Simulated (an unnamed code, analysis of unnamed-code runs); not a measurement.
# H_As (0) in a 54-atom cell of AlAs (F-43m), part 2 of 2

Wanted: the geometry of H_As at charge 0 in AlAs (F-43m), and the states that it brings. We take a cell of 54 host atoms with 1 As taken out and 1 H put in.

unnamed code; plane-wave PAW DFT, PBE; relaxation and single points of a defect supercell.

So far: Starting point; Relaxation, PBE.

## (3) Levels and charges at this geometry

Level of this step: plane-wave PAW DFT, PBE; single point of a neutral defect supercell on the structure relaxed with PBE; PAW set soft_1 (unnamed code).

The relaxed structure is kept and the sampling changed to a 2×2×2 shifted mesh. This run also reports how far each state near the gap is spread.

The sampling is now a 2×2×2 shifted mesh.

File q0.point/input.yaml:

```yaml
crystal:
  checkpoint: "../q0.relax_smeared.run"
  host: checkpoint
basis:
  ecutwfc: 420
  xc_grid: 2
hamiltonian:
  xc: pbe
  pseudopotentials: { kind: paw, paw: { folder: soft_1 } }
kpoints:
  mp_grid: { grid: [2, 2, 2], shift: [0.5, 0.5, 0.5] }
scf:
  occupations: { method: fermi_dirac, width: 0.01 }
  max_iter: 80
output:
  forces: true
  eigenvalues: true
  charged_corrections:
    epsilon: 9.51
    static_epsilon: 11.54
    defect_position: [0.416667, 0.416667, 0.416667]
  eigenstates: { localisation: true }
  populations: true
  band_densities: [{ bands: [v1, v1] }, { bands: [c1, c1] }]
  write_density: true
  write_potential: true
  volumetric_format: npy
  elf: true
checkpoint:
  read: "../q0.relax_smeared.run"
  write: "../q0.point.run"
  compress: false
  write_wavefunctions: false
  write_every: 100000
```

Run with:

```sh
> dft run input.yaml --threads 4 --pin off --max-ram 7536MiB --backend cpu --events-out ev --progress --plain --runs-dir out
```

Numbers of over 12 decimals in the logs are rounded to 6 here.

The program printed:

```text
[...]
crystal.checkpoint: the structure is that of <dir>, a `relax` run, at its step 20: its result, under pbe at a charge of 0 e; 54 atoms read, 0 with a starting moment; crystal.structure_sha256 for this input is
[...]
Crystal: 54 atoms, lattice volume = 1268.332 Å³
Basis set: ecut = 420 eV, 24933 PW (Γ), exchange–correlation on 180×180×180 points (8 copies of the dense FFT grid, shifted against one another)
Bands: 290, of which v1, the nominal top of the filled ones, is band 236 counted from 1 (235 counted from 0)
Symmetry: 1 space group operations
[...]
k-points: 4 of 8 (time reversal used)
[...]
Stability of the state it starts from, as read at its close in the unpolarized treatment: not read negative (Ritz values of 1 − χ₀K, real part plus size of imaginary part, from 1.0 to 1.3, by its mixing steps under no symmetry)
[...]
iter 1 solved again at ethr=1.15e-4 eV; its pass at ethr=3.10e-3 eV (dr2=5.43e-1 eV) is discarded
[...]
SCF iter   9: F=-140810.793851 eV  HF=-140810.793851 eV  |F-HF|=1.11e-8  |Δ(HF+E_count)|=   5.14e-8  Δρ=6.85e-7  dr2=9.40e-9  ethr=2.09e-11  ⟨swp⟩=8.2  Hψ=8970  notcnv=0
SCF 1 converged in 9 iterations: F = -140810.793851 eV  dr2 = 9.40e-9
[...]
SCF converged after 9 iterations
Free energy (F): -140810.793851 eV
[...]
Internal energy: -140810.793851 eV  (E = F + TS)
E sigma→0 (E₀):  -140810.793851 eV
Fermi energy:    6.273508 eV
[...]
--- Forces (eV/Å), atoms counted from 1 ---
  atom   1  Al    -0.01399143    -0.01399183     0.00079392
  atom   2  As     0.01390576     0.01279572     0.00930401
  [... 13 atoms left out ...]
  atom  16  As    -0.01788176     0.01868470     0.01527051
  [... 5 atoms left out ...]
  atom  22  As    -0.05703154    -0.02966237    -0.01095759
  [... 3 atoms left out ...]
  atom  26  As    -0.01550921    -0.01554205    -0.00749683
  atom  27  Al     0.21560613     0.21282219    -0.00364241
  atom  28  H     -0.01021791    -0.01386311    -0.37862405
  atom  29  Al    -0.22090782    -0.22470074     0.01607944
  atom  30  As     0.03293793     0.03318991    -0.01110869
  [... 2 atoms left out ...]
  atom  33  Al     0.03525719    -0.01654259    -0.03796979
  [... 6 atoms left out ...]
  atom  40  As     0.01348166    -0.01277831     0.01224602
  [... 4 atoms left out ...]
  atom  45  Al    -0.02009828     0.03756542    -0.03120521
  [... 9 atoms left out ...]
  max |Σ_I F_I| component: 1.07e-5 eV/Å
--- Band table (eV) ---
[...]
[... further k-points left out ...]
--- Löwdin populations: 54 sites ---
  site symbol       q [e]
     0     Al      2.6238
     1     As     15.3224
  [... 13 atoms left out ...]
    15     As     15.3055
  [... 5 atoms left out ...]
    21     As     15.3083
  [... 3 atoms left out ...]
    25     As     15.3031
    26     Al      2.7784
    27      H      1.2052
    28     Al      2.7833
    29     As     15.3031
  [... 2 atoms left out ...]
    32     Al      2.5999
  [... 6 atoms left out ...]
    39     As     15.3054
  [... 4 atoms left out ...]
    44     Al      2.5958
  [... 9 atoms left out ...]
  spilling = 0.002867 (of n_electrons = 472.000000)
--- Band densities, each state counted as filled ---
  window                                       electrons  max residual (eV)  cut levels
  bands: [v1, v1]                               2.000000             2.0e-9           0
  bands: [c1, c1]                               2.000000             3.0e-4           0
```

It took 2.1 min on 4 threads of Arm Neoverse V2, shared host; peak memory 5.9 GiB.

Under PBE at a 2×2×2 shifted mesh the largest force component on this structure is 0.38 eV/Å, so it isn't at rest in these settings.

From eigenstates.tsv, first k-point; energies on the run's zero. The participation number counts the atoms that a state is spread over, of 54; bands count from 0.

| spin | band | energy (eV) | occupation | participation | largest share on | share |
| --- | --- | --- | --- | --- | --- | --- |
| both | 230 | 4.937 | 2.00 | 37.6 | As24 | 0.05 |
| both | 231 | 5.055 | 2.00 | 38.6 | As54 | 0.05 |
| both | 232 | 5.065 | 2.00 | 38.4 | As16 | 0.05 |
| both | 233 | 5.368 | 2.00 | 38.8 | As6 | 0.05 |
| both | 234 | 5.385 | 2.00 | 37.8 | As42 | 0.04 |
| both | 235 | 5.717 | 2.00 | 16.7 | Al27 | 0.15 |
| both | 236 | 7.109 | 0.00 | 10.9 | Al27 | 0.22 |
| both | 237 | 7.406 | 0.00 | 15.7 | Al33 | 0.19 |
| both | 238 | 7.414 | 0.00 | 23.0 | Al45 | 0.13 |
| both | 239 | 7.606 | 0.00 | 46.4 | Al37 | 0.04 |
| both | 240 | 7.652 | 0.00 | 47.0 | Al45 | 0.04 |

Under PBE at the first k-point of a 2×2×2 shifted mesh, the highest filled state is spread over 17 of 54 atoms, and the lowest empty one, 1.39 eV above it, is spread over 11 of 54 atoms.

Valence electrons by atom (Löwdin), nearest atoms first, with the excess over far atoms of the same element, which can also hold differences between inequivalent host sites (the log counts sites from 0):

| atom | distance from the centre (Å) | electrons | excess |
| --- | --- | --- | --- |
| H28 | 1.91 | 1.205 | - |
| Al33 | 2.33 | 2.600 | -0.026 |
| Al45 | 2.35 | 2.596 | -0.030 |
| Al27 | 2.36 | 2.778 | 0.153 |
| Al29 | 2.38 | 2.783 | 0.158 |
| As40 | 3.89 | 15.305 | -0.019 |
| As16 | 3.90 | 15.305 | -0.018 |
| As26 | 3.98 | 15.303 | -0.021 |

Smooth density of the highest filled band in the ac plane at fractional y = 0.417, through the centre, with atoms of As within 0.45 Å of it.

Values in units of 1e-2 Å⁻³, 13 rows by 16 columns, each cell a mean:
```
0.3 0.0 0.0 0.0 0.2 0.7 0.7 0.3 0.1 0.0 0.0 0.1 0.1 0.2 0.2 0.4
1.0 0.1 0.0 0.0 0.1 0.7 0.8 0.3 0.1 0.0 0.1 0.1 0.0 0.0 0.2 0.9
1.1 0.3 0.3 0.2 0.2 0.3 0.6 0.4 0.1 0.0 0.1 0.1 0.1 0.0 0.1 0.6
0.1 0.2 1.2 0.5 0.2 0.3 0.3 0.3 0.1 0.0 0.1 0.1 0.1 0.1 0.0 0.1
0.1 0.2 0.4 0.2 0.7 0.9 0.4 0.3 0.2 0.1 0.1 0.1 0.1 0.1 0.0 0.0
0.1 0.1 0.0 0.5 2.6 4.7 2.7 0.6 0.1 0.1 0.1 0.1 0.0 0.0 0.0 0.1
0.4 0.3 0.2 0.5 2.4 4.3 3.7 1.5 0.4 0.2 0.3 0.1 0.3 0.1 0.2 0.6
1.3 0.2 1.1 0.4 2.6 4.5 3.3 1.5 0.5 0.3 0.6 0.5 0.2 0.4 0.2 1.0
0.8 0.3 0.8 0.5 1.0 4.3 3.8 1.6 0.5 0.4 0.4 0.3 0.3 0.3 0.1 0.4
0.2 0.1 0.1 0.3 0.2 0.8 1.7 1.0 0.4 0.3 0.3 0.1 0.0 0.0 0.0 0.1
0.1 0.1 0.0 0.0 0.1 0.3 0.4 0.2 0.1 0.2 0.5 0.4 0.1 0.0 0.0 0.1
0.1 0.0 0.1 0.0 0.1 0.3 0.2 0.4 0.2 0.1 0.2 0.3 0.2 0.2 0.0 0.1
0.1 0.1 0.1 0.0 0.2 0.7 0.7 0.3 0.1 0.1 0.1 0.1 0.3 0.4 0.1 0.1
```
Columns run along a (12.2 Å), rows up along c (12.2 Å). Atoms in or near the plane, at fractional coordinates: As at (0.08, 0.09), As at (0.08, 0.42), As at (0.08, 0.75), As at (0.41, 0.09), As at (0.41, 0.75), As at (0.75, 0.08), As at (0.75, 0.42), As at (0.75, 0.75).

Smooth density of the lowest empty band in the ac plane at fractional y = 0.417, through the centre, with atoms of As within 0.45 Å of it.

Values in units of 1e-2 Å⁻³, 13 rows by 16 columns, each cell a mean:
```
0.2 0.0 0.0 0.1 0.4 1.2 1.2 0.7 0.2 0.1 0.1 0.0 0.1 0.3 0.6 0.6
0.3 0.1 0.0 0.0 0.1 0.7 1.1 0.5 0.2 0.1 0.0 0.0 0.0 0.1 0.3 0.5
0.3 0.2 0.3 0.1 0.3 0.7 0.9 0.7 0.2 0.0 0.0 0.0 0.0 0.0 0.1 0.2
0.1 0.1 0.5 0.1 0.2 0.8 0.6 0.4 0.1 0.0 0.0 0.1 0.0 0.0 0.1 0.1
0.1 0.1 0.2 0.4 1.5 1.6 0.8 0.5 0.1 0.1 0.0 0.0 0.0 0.0 0.1 0.1
0.1 0.1 0.0 0.3 2.0 4.1 2.8 0.8 0.2 0.1 0.1 0.0 0.0 0.1 0.1 0.1
0.2 0.3 0.1 0.2 0.5 1.2 1.7 1.2 0.6 0.2 0.2 0.1 0.2 0.2 0.2 0.3
0.6 0.1 0.5 0.5 1.9 1.8 0.7 0.6 1.4 1.2 0.3 0.4 0.2 0.5 0.5 0.6
0.4 0.3 0.4 0.3 2.0 4.6 3.0 1.2 1.8 2.1 0.5 0.3 0.5 0.3 0.4 0.5
0.1 0.0 0.1 0.1 0.3 1.5 2.3 1.4 1.1 1.5 0.5 0.1 0.1 0.1 0.1 0.2
0.0 0.0 0.0 0.1 0.3 0.9 0.9 0.4 0.3 0.3 0.2 0.3 0.3 0.1 0.0 0.0
0.0 0.0 0.0 0.0 0.1 0.7 0.4 0.7 0.2 0.1 0.2 0.3 0.3 0.1 0.0 0.0
0.0 0.0 0.0 0.1 0.4 1.0 1.1 0.5 0.1 0.0 0.1 0.1 0.2 0.3 0.3 0.2
```
Columns run along a (12.2 Å), rows up along c (12.2 Å). Atoms in or near the plane, at fractional coordinates: As at (0.08, 0.09), As at (0.08, 0.42), As at (0.08, 0.75), As at (0.41, 0.09), As at (0.41, 0.75), As at (0.75, 0.08), As at (0.75, 0.42), As at (0.75, 0.75).

Electrostatic potential energy in the ac plane at fractional y = 0.417, through the centre, with atoms of As within 0.45 Å of it. With pseudopotentials it is smooth inside the atoms' cores, unlike the true potential.

Values in eV, 13 rows by 16 columns, each cell a mean:
```
 0  6  7  7 -1 -3  5  7  7  2 -5  3  6  6  5 -3
 2  6  9 10  7  3  5  9 10  8  4  3  8 10  9  6
-6  1  3  9  8 -6  2  0  8  9 -2  0 -1  6  9  5
-2  8 -5  5  5 -1  5  0  2  4  2  0  5 -3  5  4
 1  2  1  5 -4 -3  2 -1  5  0 -5  3  1  4  3 -6
 3  7  9  9  5  0  5  9  9  7  3  4  8  9  8  4
-6 -1  6 10 10  9  9  9  9  9  0 -4  0  8  9  5
-3 13 -3  6  5  8 10 10  7  3  1  2  9 -2  7  5
 1 -2 -3  4 -4 -2  7  9  5 -8 -7 -1 -3 -1  3 -4
 1  7  9  9  4 -1  5  9  8  1 -7 -2  7  9  7  1
-2  2  9 10  8 -1 -1  6 10  9  3 -2  5  9  9  6
-3  9 -1  8  7 -5 11 -1  6  8  0  3  2  3  8  5
-1  0 -6  3  0  1 -2 -5  1  1  1 -2  1 -4  3  0
```
Columns run along a (12.2 Å; values clipped at the 3rd and 97th percentile), rows up along c (12.2 Å). Atoms in or near the plane, at fractional coordinates: As at (0.08, 0.09), As at (0.08, 0.42), As at (0.08, 0.75), As at (0.41, 0.09), As at (0.41, 0.75), As at (0.75, 0.08), As at (0.75, 0.42), As at (0.75, 0.75).

From the caveats of place-levels on the PBE run of this state at a 2×2×2 shifted mesh, each cut to its opening words:

- charge 0: its alignment with the host at atomic sites is doubtful: the mean over the far sites moves by -0.0574 eV from their farther parts to their nearer, more than [...]
- charge 0: its displacements don't fall off away from the defect: farther atoms stand 0.02 Å off the host's places

## (4) Outcome

* charge: 0
* total moment: none, the run has no spin polarisation
* energy gained in the first finished relaxation of this state as set up: 3.06 eV, from the randomly displaced start
* largest displacement from the ideal sites: 1.91 Å
* neighbours of H28: Al 1.79, Al 1.79, As 3.05, As 3.05, As 3.05, As 3.05 Å
* move of H28 off its site: 1.91 Å
* highest filled state at the first k-point: spread over 17 of 54 atoms
* lowest empty state at the first k-point: 1.39 eV above it, spread over 11 of 54 atoms

At charge 0 the cell relaxes by 3.06 eV from its start (a figure that depends in part on that start) in its first finished relaxation; after the last one (PBE) atoms stand up to 1.91 Å from the ideal sites; at the first k-point the highest filled state is spread over 17 of 54 atoms and the lowest empty one lies 1.39 eV above it. place-levels (PBE) holds charge 0 at 0 μB, and puts (+1/0) at 0.58 eV above the valence top, with a gap of 1.50 eV. The energy fell by 3.064 eV from the randomly displaced start; against the sites as typed, H28 ends farthest off, by 1.91 Å, once the mean shift is taken out. H28 ends 1.91 Å from where it was put, so the defect's name tells the start alone. Keep in mind: PBE makes the gap too small and tends to spread out bound carriers; force components of up to 0.38 eV/Å remain in a run at the final settings.

[Logs are printed without paths, hosts, clocks, repeated set-up lines and the standing remarks that a program may print on its own settings, such as how far it seeks lower states.]

[Hosts, paths, dates, database ids (printed as entryN), source tags and the programs' standing remarks are cut or masked in the printed files.]

[A defect's name tells the site on which it was built; relaxed atoms can leave that site.]

[For some hosts the program warned that the k-mesh of the response run may be too coarse for force constants and the static dielectric constant; such warnings are not shown here.]
